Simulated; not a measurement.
# TiRu (Pm-3m): from the cell to its phonons

Wanted: vibrations and spectra of TiRu (Pm-3m); the cell is already relaxed. After the zone centre comes a 4×4×4 q mesh on a 16×16×16 k mesh.

Method: DFT PBEsol, scalar-relativistic, plane waves, PAW; PAW set soft_1.

**1. Starting point**

Symmetry: Pm-3m, No. 221, cubic system. Conventional cell: a = 3.046 Å, b = 3.046 Å, c = 3.046 Å, α = 90.00°, β = 90.00°, γ = 90.00°. Nearest to Ti lie 8 Ru at 2.64 Å. Nearest to Ru lie 8 Ti at 2.64 Å. Farther neighbours are not listed.

**2. Zone-centre response**

The cell comes from relaxations at this level that are not shown. The zone centre comes first: it holds the modes that light can see, as far as symmetry allows. No field response is asked, since the mesh shows no gap.

Contents of input.yaml:

```yaml
crystal:
  lattice:
    - [3.0459098785, 0.0, 0.0]
    - [0.0, 3.0459098785, 0.0]
    - [0.0, 0.0, 3.0459098785]
  atoms:
    - { symbol: Ti, position: [0.5, 0.5, 0.5] }
    - { symbol: Ru, position: [0.0, 0.0, 0.0] }
kpoints:
  mp_grid: { grid: [16, 16, 16] }
hamiltonian:
  xc: pbesol
  pseudopotentials: { kind: paw, paw: { folder: soft_1 }, xc_functional: pbe }
scf:
  occupations: { method: methfessel_paxton, width: 0.2 }
output:
  eigenvalues: true
phonons:
  method: dfpt
```

Launch:

```console
dft run input.yaml --threads 4 --pin off --max-ram 10240MiB --backend cpu --events-out ev --progress --plain --runs-dir out
```

Numbers of over 12 decimals in the logs are rounded to 6 here.

Log:

```text
Engine: dft, x86_64-unknown-linux-gnu
Pseudopotentials: kind: paw
Pseudopotential: Ti, paw, valence charge 12, recommended cutoff 420 eV (normal), soft_1/Ti.paw
Pseudopotential: Ru, paw, valence charge 16, recommended cutoff 420 eV (normal), soft_1/Ru.paw
Functional definition: PBEsol
  exchange = pbesol_x
  correlation = pbesol_c
Crystal: 2 atoms, lattice volume = 28.259 Å³
Basis set: ecut = 420 eV, 515 PW (Γ), exchange–correlation on 48×48×48 points (8 copies of the dense FFT grid, shifted against one another)
Bands: 18, of which v1, the nominal top of the filled ones, is band 14 counted from 1 (13 counted from 0)
Symmetry: 48 space group operations
k-points: 405 of 4096 (irreducible under 8 space group operations, time reversal used)
Non-local potential: Ti, projectors of the file, l = 0: 3, l = 1: 2, l = 2: 3, l = 3: 1
Non-local potential: Ru, projectors of the file, l = 0: 3, l = 1: 2, l = 2: 2, l = 3: 1
PAW form: soft (Blöchl's): semilocal exchange-correlation on the pseudo side does not see the compensation charge
PAW frozen core: Ti, regenerated for the run's functional, and the local potential with it (the file was generated under x = pbe(κ = 0.804, μ = 0.219515), c = pbe(β = 0.066725))
PAW frozen core: Ru, regenerated for the run's functional, and the local potential with it (the file was generated under x = pbe(κ = 0.804, μ = 0.219515), c = pbe(β = 0.066725))
PAW one-centre angular grid: Ti, 590 points (default); XC on 64 Gauss nodes
PAW one-centre angular grid: Ru, 590 points (default); XC on 64 Gauss nodes
Initial density: superposition of atomic densities (chi_scale 0.1, normalization cell, long waves kept (reshape's long-wave potential 0.00 eV rms))
Initial wavefunctions: pseudopotential atomic-orbital guess
Functional: x = pbesol(κ = 0.804, μ = 0.123457), c = pbesol(β = 0.046)
SCF iter   1: F=—  HF=-8296.466144 eV  |F-HF|=—  |Δ(HF+E_count)|=         —  Δρ=3.10e-1  dr2=4.52e1  ethr=3.10e-3  ⟨swp⟩=4.9  Hψ=62437  notcnv=0
automatic band count: the SCF goes on with 22 bands, as 18 were too few: they end inside the smearing window of the response
preconditioner: auto → none  [metal: Δε(μ)=0.013 eV  Ē_g=7.751 eV  σ=0.200 eV  W_gap=0.05  n_scr=6 (ndim 8)  ℏωp=24.2 eV  f_vac=0.000  D(μ)=1.22/eV (n_scr^D=6)  sad-step TF]
SCF iter   2: F=—  HF=-8294.453935 eV  |F-HF|=—  |Δ(HF+E_count)|=    2.01e0  S|Δr|=    0.00e0  Δρ=2.47e-1  dr2=2.93e1  ethr=3.10e-3  ⟨swp⟩=2.7  Hψ=18841  notcnv=0  defer=924
SCF iter   3: F=—  HF=-8292.038218 eV  |F-HF|=—  |Δ(HF+E_count)|=    2.42e0  S|Δr|=    0.00e0  Δρ=4.49e-2  dr2=1.04e0  ethr=3.10e-3  ⟨swp⟩=2.5  Hψ=15253  notcnv=0  defer=924
SCF iter   4: F=—  HF=-8291.964473 eV  |F-HF|=—  |Δ(HF+E_count)|=   7.37e-2  S|Δr|=    0.00e0  Δρ=1.13e-2  dr2=4.93e-2  ethr=3.10e-3  ⟨swp⟩=1.1  Hψ=12235  notcnv=0  defer=828
SCF iter   5: F=—  HF=-8291.958408 eV  |F-HF|=—  |Δ(HF+E_count)|=   6.06e-3  S|Δr|=    0.00e0  Δρ=1.96e-3  dr2=1.75e-3  ethr=1.76e-4  ⟨swp⟩=2.0  Hψ=9776  notcnv=0  defer=828
SCF iter   6: F=—  HF=-8291.958264 eV  |F-HF|=—  |Δ(HF+E_count)|=   1.44e-4  S|Δr|=    0.00e0  Δρ=2.40e-4  dr2=2.01e-5  ethr=6.26e-6  ⟨swp⟩=1.0  Hψ=8056  notcnv=0  defer=828
SCF iter   7: F=—  HF=-8291.958262 eV  |F-HF|=—  |Δ(HF+E_count)|=   2.04e-6  S|Δr|=    0.00e0  Δρ=5.09e-5  dr2=7.17e-7  ethr=7.19e-8  ⟨swp⟩=2.2  Hψ=10900  notcnv=0  defer=828
SCF iter   8: F=—  HF=-8291.958261 eV  |F-HF|=—  |Δ(HF+E_count)|=   7.09e-7  S|Δr|=    0.00e0  Δρ=1.09e-5  dr2=4.27e-8  ethr=2.56e-9  ⟨swp⟩=2.0  Hψ=12439  notcnv=0  defer=828
SCF iter   9: F=—  HF=-8291.958261 eV  |F-HF|=—  |Δ(HF+E_count)|=   4.84e-9  S|Δr|=    0.00e0  Δρ=9.27e-7  dr2=2.76e-10  ethr=1.52e-10  ⟨swp⟩=1.0  Hψ=8045  notcnv=0  defer=828
SCF iter  10: F=-8291.958261 eV  HF=-8291.958261 eV  |F-HF|=5.46e-12  |Δ(HF+E_count)|=  2.36e-11  S|Δr|=    0.00e0  Δρ=1.50e-7  dr2=8.26e-12  ethr=1.00e-12  ⟨swp⟩=9.2  Hψ=45960  notcnv=0
SCF 1 converged in 10 iterations: F = -8291.958261 eV  dr2 = 8.26e-12
  greatest PAW one-centre occupation: 1.000 electrons in one spin orbital (limit 2), on the Ru atom at site 1 (counted from 0), in its partial waves of l = 0
DFPT response loops at Γ: preconditioner auto → Kerker (q_TF=auto, 2.724 Å⁻¹) (partly filled bands, converged f_vac=0.000); β = 1.00, the filter's whole step (`scf.mixing.beta` (0.50) is not read by the response loops under this deck's `scf.mixing.preconditioner`; to damp them name `kerker` or `kerker_dos`, under which they read `scf.mixing.beta`, and type it under 1.00, their step now; both keys bind the ground state too); Broyden in place of MSR1
SCF converged after 10 iterations
Stability not checked: this state was not tested for a lower state beside it, because cold or Methfessel-Paxton smearing, or corrected tetrahedra, fill the levels in a way that the test cannot read (fill_not_monotonic; see scf.lower_state_search)
Free energy (F): -8291.958261 eV
Harris-Foulkes:  -8291.958261 eV  (|F-HF|=5.46e-12)
Internal energy: -8291.957361 eV  (E = F + TS)
E sigma→0 (E₀):  -8291.958036 eV
Entropy (-TS):   -0.000901 eV (-0.450 meV/atom)
Fermi energy:    19.489185 eV
--- Per-component energies (eV) ---
  E_band       = -203.619873
  E_kinetic    = 742.799873
  E_local      = -2114.954664  (includes V_loc(G=0)·N_el)
  E_nonlocal   = 476.745890
  E_hartree    = 756.949529
  E_xc         = -285.817182
  E_vxc        = -361.469727  (∫ρ·V_xc dr)
  E_paw        = -4457.482823  (= ΣΔE_a)
  E_vpaw       = -460.640886  (= ΣTr[D̂ρ^β])
  E_aug_tail   = 0.000573  (compensation charges beyond the density's cutoff)
  E_ewald      = -3410.591240
  E_core_change = 0.392681  (= ΣΔE_core)
  E_smearing   = -0.000901  (= −TS)
  E_closure    = -0.000000  (closes the sum)
  Σ components = -8291.958261   (vs F -8291.958261, Δ=0.00e0)
--- Band table (eV; the first three rows and the last of 405) ---
  k-point 0: bands = [... 10 lower, 14.3740, 17.9562, 17.9562, 17.9562, 21.0375, 21.0375, 22.8421, 22.8421, ... 4 higher]
  k-point 1: bands = [... 10 lower, 14.4367, 17.9428, 17.9428, 17.9837, 20.9597, 21.0655, 22.6868, 22.6868, ... 4 higher]
  k-point 2: bands = [... 10 lower, 14.6183, 17.9061, 17.9061, 18.0647, 20.7347, 21.1455, 22.2906, 22.2906, ... 4 higher]
  k-point 404: bands = [... 10 lower, 15.9616, 18.0058, 18.0058, 18.0058, 20.0768, 20.0768, 22.4862, 22.4862, ... 4 higher]
--- Phonons (Γ-DFPT): 2 representative perturbations + reference, on 405 of 4096 k-points (Σ response iterations 6) ---
  k mesh reduced under 8 symmetry operations, with k and −k counted as one. Each operation leaves every solved perturbation unchanged. A smaller set is not used because it would not reduce the number of displacements times k-points to solve
  ASR residual: 7.846e-5 → 0.000e0 eV/Å²; symmetrization residual: 1.912e-5 eV/Å²
  ASR residual per site (eV/Å²): 7.85e-5 3.72e-5
  Γ frequencies (cm⁻¹): 0.00 0.00 0.00 229.86 229.86 229.86
  non-analytic LO–TO correction: not included (Born effective charges unavailable; polar crystals: no LO–TO splitting at Γ)
```

The job ended after 7.5 s (4 threads of AMD EPYC 9R45, shared host; peak memory 1 GiB).

In the SCF lines HF is the Harris–Foulkes energy and dr2 the Hartree energy of the density residual, in eV; the loop may stop once dr2 is under the threshold and the program's other checks hold. Hψ counts applications of the Hamiltonian.

Numbers from this step:

```
volume per atom                                         : 14.13 Å³
gap on the k-mesh                                       : 0 eV
sum-rule residual before enforcement                    : 7.85e-5 eV/Å²
point group                                             : m-3m
highest optical mode at the zone centre (no LO-TO term) : 229.9 cm⁻¹
lowest optical zone-centre mode                         : 229.9 cm⁻¹
```

Patterns of degenerate modes are one choice out of their space. The modes at Γ (shares of kinetic energy by element, %):

```csv
mode,frequency (cm⁻¹),symmetry,Ti %,Ru %
1,0.0,acoustic,32,68
2,0.0,acoustic,32,68
3,0.0,acoustic,32,68
4,229.9,T1u,68,32
5,229.9,T1u,68,32
6,229.9,T1u,68,32
```

Displacements in mode 5 (229.9 cm⁻¹), the largest set to 1:
```
Ti1  0.00  0.00  1.00
Ru2  0.00  0.00 -0.47
```

Before it was imposed, the acoustic sum rule was missed by 7.8e-5 eV/Å². Small misses are needed for a sound result but don't prove that mesh and cutoff are converged. The lowest optical mode is real, 230 cm⁻¹.

[end of part 1 of 2]

[Logs are printed without paths, hosts, clocks, repeated set-up lines and the standing remarks that a program may print on its own settings, such as how far it seeks lower states.]

[Hosts, paths, dates, database ids (printed as entryN), source tags and the programs' standing remarks are cut or masked in the printed files.]
